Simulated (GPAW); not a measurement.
## Optical spectrum of IrO2, level by level

How far do the settings move the optical read-outs of IrO2? The cell comes from an older database entry, whose edges can differ from later determinations, mostly by under a per cent.

Calculated with GPAW 26.7.0; DFT, LDA, plane-wave PAW (GPAW data sets), scalar-relativistic, RPA, optical limit.

Report form: the programs' logs are mostly left out.

## 1. The structure

Symmetry: P4_2/mnm, No. 136, tetragonal system. The conventional cell has a = 4.505 Å, b = 4.505 Å, c = 3.159 Å, α = 90.00°, β = 90.00°, γ = 90.00°. Nearest to Ir lie 6 O at 1.96 to 2.00 Å. Nearest to O lie 3 Ir at 1.96 to 2.00 Å. Farther neighbours and most contacts between anions are not listed.

## 2. Ground state

The self-consistent density comes first; it also tells whether there is a gap, which decides the occupations and the need for a Drude term.

This step: DFT, LDA, plane-wave PAW (GPAW data sets), scalar-relativistic, ground state (GPAW 26.7.0).

gs.py

```python
from ase import Atoms
from ase.dft.bandgap import bandgap
from gpaw import GPAW, PW, FermiDirac

atoms = Atoms(['Ir', 'Ir', 'O', 'O', 'O', 'O'],
              cell=[[4.505100000000, 0.000000000000, 0.000000000000],
                    [0.000000000000, 4.505100000000, 0.000000000000],
                    [0.000000000000, 0.000000000000, 3.158600000000]],
              scaled_positions=[[0.500000000000, 0.500000000000, 0.500000000000],
                                [0.000000000000, 0.000000000000, 0.000000000000],
                                [0.807700000000, 0.192300000000, 0.500000000000],
                                [0.692300000000, 0.692300000000, 0.000000000000],
                                [0.192300000000, 0.807700000000, 0.500000000000],
                                [0.307700000000, 0.307700000000, 0.000000000000]],
              pbc=[True, True, True])
atoms.calc = GPAW(mode=PW(400), xc='LDA', kpts={'size': (5, 5, 7), 'gamma': True},
                  occupations=FermiDirac(0.05), maxiter=150, txt='gs.txt')
print('energy (eV)', atoms.get_potential_energy())
print('Fermi level (eV)', atoms.calc.get_fermi_level())
print('valence electrons', atoms.calc.get_number_of_electrons())
print('gap (eV)', bandgap(atoms.calc, output=None)[0])
print('direct gap (eV)', bandgap(atoms.calc, direct=True, output=None)[0])
atoms.calc.write('gs.gpw')
```

The run is started by

```bash
> OMP_NUM_THREADS=1 python gs.py
```

Elapsed: 33 s, on 1 thread of Arm Neoverse V1, shared host; peak memory 0.18 GiB.

This run has no spin polarisation, although Ir can carry a moment.

Read-outs, printed or worked out from the files:

```
energy       : -43.63 eV
Fermi energy : 8.618 eV
electrons    : 54
```

There are states at the Fermi level within the smearing, so the occupations stay smeared and the carriers get a Drude term.

## 3. Bands for the response

The response needs many more empty bands than the density does.

This step: DFT, LDA, plane-wave PAW (GPAW data sets), scalar-relativistic, bands at fixed density (GPAW 26.7.0).

nscf.py

```python
from ase.dft.bandgap import bandgap
from gpaw import GPAW, FermiDirac

calc = GPAW('gs.gpw').fixed_density(kpts={'size': (8, 8, 12), 'gamma': True}, nbands=56, convergence={'bands': 50},
                                    occupations=FermiDirac(0.05), txt='nscf.txt')
print('gap (eV)', bandgap(calc, output=None)[0])
print('direct gap (eV)', bandgap(calc, direct=True, output=None)[0])
print('top band over the Fermi level (eV)', min(calc.get_eigenvalues(kpt=k)[49] for k in range(len(calc.get_ibz_k_points()))) - calc.get_fermi_level())
calc.write('full.gpw', mode='all')
```

The run is started by

```bash
> OMP_NUM_THREADS=1 python nscf.py
```

Elapsed: 3.4 min, on 1 thread; peak memory 0.37 GiB.

## 4. Dielectric function, RPA

Local fields let the induced charge screen the field inside the cell, which as a rule lowers ε, most along directions where the density is uneven.

This step: DFT, LDA, plane-wave PAW (GPAW data sets), scalar-relativistic, RPA, optical limit (GPAW 26.7.0).

df.py

```python
from gpaw.response.df import DielectricFunction

df = DielectricFunction('full.gpw', frequencies={'type': 'nonlinear', 'domega0': 0.03, 'omega2': 8},
                        ecut=50,
                        eta=0.15,
                        nbands=50,
                        rate=0.05,
                        txt='df.txt')
for direction in ['x', 'z']:
    df.get_dielectric_function(xc='RPA', direction=direction, filename=f'df_{direction}.csv')
```

The run is started by

```bash
> OMP_NUM_THREADS=1 python df.py
```

Run time: 40 s. Hardware: 1 thread; peak memory 0.3 GiB.

The Im ε has structure finer than the step of the table below, so its rows give means over 0.5 eV, whole bins alone (the curve runs from 0.305 to 22.0 eV). Peaks (eV: height): E ∥ x 3.43: 5.99, 4.47: 5.38, 6.93: 6.71; E ∥ z 6.23: 8.73.

Sum at mesh points, not converged in k. Table of Im ε by photon energy; means over each step:

```
photon energy (eV)  E ∥ x  E ∥ z
               1.0   5.08   10.6
               1.5   3.63   6.96
               2.0   2.67   3.76
               2.5   3.72   2.27
               3.0   5.62   2.66
               3.5   5.65   3.70
               4.0   4.32   4.22
               4.5   5.06   5.14
               5.0   4.84   7.19
               5.5   4.75   7.35
               6.0   4.56   8.12
               6.5   5.09   8.18
               7.0   6.47   7.67
               7.5   5.89   7.37
               8.0   3.43   5.05
               8.5   2.97   4.37
               9.0   2.87   4.04
               9.5   2.32   3.69
              10.0   1.98   2.80
              10.5   1.99   2.24
              11.0   2.23   1.95
              11.5   2.28   1.82
              12.0   2.35   1.79
              12.5   2.00   1.57
              13.0   1.91   1.33
              13.5   1.91   1.25
              14.0   1.93   1.45
              14.5   1.99   1.53
              15.0   1.90   1.83
              15.5   1.97   2.01
              16.0   1.99   2.45
              16.5   1.85   2.56
              17.0   1.82   2.59
              17.5   1.92   2.59
              18.0   1.87   2.08
              18.5   1.65   1.90
              19.0   1.46   1.76
              19.5   1.27   1.49
              20.0   1.28   1.35
              20.5   1.31   1.31
              21.0   1.19   1.13
              21.5   1.14   1.03
```

## 5. ALDA kernel

The adiabatic LDA kernel adds short-range exchange and correlation to the response; in crystals it binds no excitons.

This step: DFT, LDA, plane-wave PAW (GPAW data sets), scalar-relativistic, linear-response TDDFT with the ALDA kernel, optical limit (GPAW 26.7.0).

df.py, as its differences from that of step 4:

```diff
@@ -8,3 +8,3 @@
                         txt='df.txt')
-for direction in ['x', 'z']:
-    df.get_dielectric_function(xc='RPA', direction=direction, filename=f'df_{direction}.csv')
+for direction in ['x']:
+    df.get_dielectric_function(xc='ALDA', direction=direction, filename=f'df_{direction}.csv')
```

The run is started by

```bash
> OMP_NUM_THREADS=1 python df.py
```

It took 42 s on 1 thread; peak memory 0.74 GiB.

The Im ε has structure finer than the step of the table below, so its rows give means over 0.5 eV, whole bins alone (the curve runs from 0.305 to 22.0 eV). Peaks (eV: height): base run 3.43: 5.99, 4.47: 5.38, 6.93: 6.71; ALDA kernel 3.43: 5.97, 4.47: 5.39, 6.93: 6.67.

The runs together. The Im ε by photon energy; means over each step:

```
photon energy (eV)  base run  ALDA kernel
               1.0      5.08         5.08
               1.5      3.63         3.63
               2.0      2.67         2.67
               2.5      3.72         3.72
               3.0      5.62         5.59
               3.5      5.65         5.63
               4.0      4.32         4.32
               4.5      5.06         5.07
               5.0      4.84         4.87
               5.5      4.75         4.77
               6.0      4.56         4.56
               6.5      5.09         5.09
               7.0      6.47         6.44
               7.5      5.89         5.84
               8.0      3.43         3.40
               8.5      2.97         2.98
               9.0      2.87         2.91
               9.5      2.32         2.37
              10.0      1.98         2.05
              10.5      1.99         2.08
              11.0      2.23         2.35
              11.5      2.28         2.38
              12.0      2.35         2.41
              12.5      2.00         2.04
              13.0      1.91         1.98
              13.5      1.91         1.99
              14.0      1.93         2.03
              14.5      1.99         2.07
              15.0      1.90         1.96
              15.5      1.97         2.05
              16.0      1.99         2.09
              16.5      1.85         1.94
              17.0      1.82         1.91
              17.5      1.92         2.02
              18.0      1.87         1.95
              18.5      1.65         1.73
              19.0      1.46         1.53
              19.5      1.27         1.37
              20.0      1.28         1.43
              20.5      1.31         1.31
              21.0      1.19         1.21
              21.5      1.14         1.17
```

## 6. Fewer bands

Against step 4, at the same geometry, the band count changes.

How many empty bands does the window need?

This step: DFT, LDA, plane-wave PAW (GPAW data sets), scalar-relativistic, RPA, optical limit (GPAW 26.7.0).

df.py

```python
from gpaw.response.df import DielectricFunction

df = DielectricFunction('full.gpw', frequencies={'type': 'nonlinear', 'domega0': 0.03, 'omega2': 8},
                        ecut=50,
                        eta=0.15,
                        nbands=34,
                        rate=0.05,
                        txt='df.txt')
for direction in ['x']:
    df.get_dielectric_function(xc='RPA', direction=direction, filename=f'df_{direction}.csv')
```

The run is started by

```bash
> OMP_NUM_THREADS=1 python df.py
```

The job ended after 21 s (1 thread; peak memory 0.3 GiB).

The runs together. Table of Im ε by photon energy; read off at these points:

```
photon energy (eV)  base run  fewer bands
              0.50      15.6         15.6
              1.00      4.73         4.73
              1.50      3.69         3.70
              2.00      2.68         2.69
              2.50      3.45         3.45
              2.86      5.93         5.91
              3.00      5.70         5.68
              3.43      5.99         5.94
              3.50      5.94         5.89
              4.00      4.11         4.09
              4.50      5.33         5.33
              5.00      5.09         5.13
              5.50      4.92         4.97
              5.56      4.95         5.00
              6.00      4.44         4.45
              6.50      5.01         4.94
              6.93      6.71         6.59
              7.00      6.48         6.37
              7.50      6.16         6.09
              8.00      3.35            -
              8.50      2.97            -
              9.00      2.86            -
              9.50      2.28            -
             10.00      1.97            -
             10.50      1.98            -
             11.00      2.26            -
             11.50      2.25            -
             12.00      2.39            -
             12.50      1.95            -
             13.00      1.91            -
             13.50      1.89            -
             14.00      1.91            -
             14.50      2.01            -
             15.00      1.89            -
             15.50      1.99            -
             16.00      1.97            -
             16.50      1.83            -
             17.00      1.82            -
             17.50      1.92            -
             18.00      1.87            -
             18.50      1.65            -
             19.00      1.48            -
             19.50      1.27            -
             20.00      1.27            -
             20.50      1.29            -
             21.00      1.20            -
             21.50      1.13            -
             22.00      1.20            -
```

## 7. Carrier damping, 0.4 eV

The carriers' scattering rate is a typed number in the Drude term.

df.py, as its differences from that of step 6:

```diff
@@ -5,4 +5,4 @@
                         eta=0.15,
-                        nbands=34,
-                        rate=0.05,
+                        nbands=50,
+                        rate=0.4,
                         txt='df.txt')
```

The run is started by

```bash
> OMP_NUM_THREADS=1 python df.py
```

Run time: 39 s. Hardware: 1 thread; peak memory 0.3 GiB.

The runs together. Table of Im ε by photon energy; read off at these points:

```
photon energy (eV)  base run  carrier damping, 0.4 eV
              0.50      15.6                        -
              1.00      4.73                        -
              1.50      3.69                     5.53
              2.00      2.68                     3.51
              2.50      3.45                     3.89
              2.86      5.93                     6.22
              3.00      5.70                     5.95
              3.43      5.99                     6.16
              3.50      5.94                     6.11
              4.00      4.11                     4.22
              4.50      5.33                     5.41
              5.00      5.09                     5.15
              5.50      4.92                     4.96
              5.56      4.95                     4.99
              6.00      4.44                     4.47
              6.50      5.01                     5.04
              6.93      6.71                     6.73
              7.00      6.48                     6.50
              7.50      6.16                     6.18
              8.00      3.35                     3.37
              8.50      2.97                     2.98
              9.00      2.86                     2.87
              9.50      2.28                     2.29
             10.00      1.97                     1.97
             10.50      1.98                     1.99
             11.00      2.26                     2.27
             11.50      2.25                     2.25
             12.00      2.39                     2.39
             12.50      1.95                     1.95
             13.00      1.91                     1.92
             13.50      1.89                     1.90
             14.00      1.91                     1.92
             14.50      2.01                     2.01
             15.00      1.89                     1.89
             15.50      1.99                     1.99
             16.00      1.97                     1.97
             16.50      1.83                     1.83
             17.00      1.82                     1.82
             17.50      1.92                     1.92
             18.00      1.87                     1.87
             18.50      1.65                     1.65
             19.00      1.48                     1.48
             19.50      1.27                     1.27
             20.00      1.27                     1.27
             20.50      1.29                     1.29
             21.00      1.20                     1.20
             21.50      1.13                     1.13
             22.00      1.20                     1.20
```

## 8. Outcome

In words: The carriers' damping of 0.05 eV is typed, not computed; it shapes the response at the lowest energies. The run has no spin polarisation; magnetic order or correlation, untested here, could change the spectrum. Spin-orbit coupling is left out although heavy atoms are present. The curves end at 22 eV, about where the summed bands run out. In this version of GPAW the matrix elements of the optical limit are incomplete, which can lower ε − 1 by up to a tenth where first-row anions or d states rule, and shift it by more in d metals. GPAW's carrier term has the form −ωp²/(ω + i·rate)², which damps like twice the rate and fails at low energy, so the curves leave the lowest energies out. In the base run the sum runs over mesh points 0.17 Å⁻¹ apart with no interpolation, so peaks are partly noise of the mesh, and the Drude plasma energy, a sum over the Fermi surface, isn't converged.

[Machine, clock and banner lines and Python warnings are left out of the logs.]

[Logs are printed without paths, hosts, clocks, repeated set-up lines and the standing remarks that a program may print on its own settings, such as how far it seeks lower states.]

[Hosts, paths, dates, database ids (printed as entryN), source tags and the programs' standing remarks are cut or masked in the printed files.]
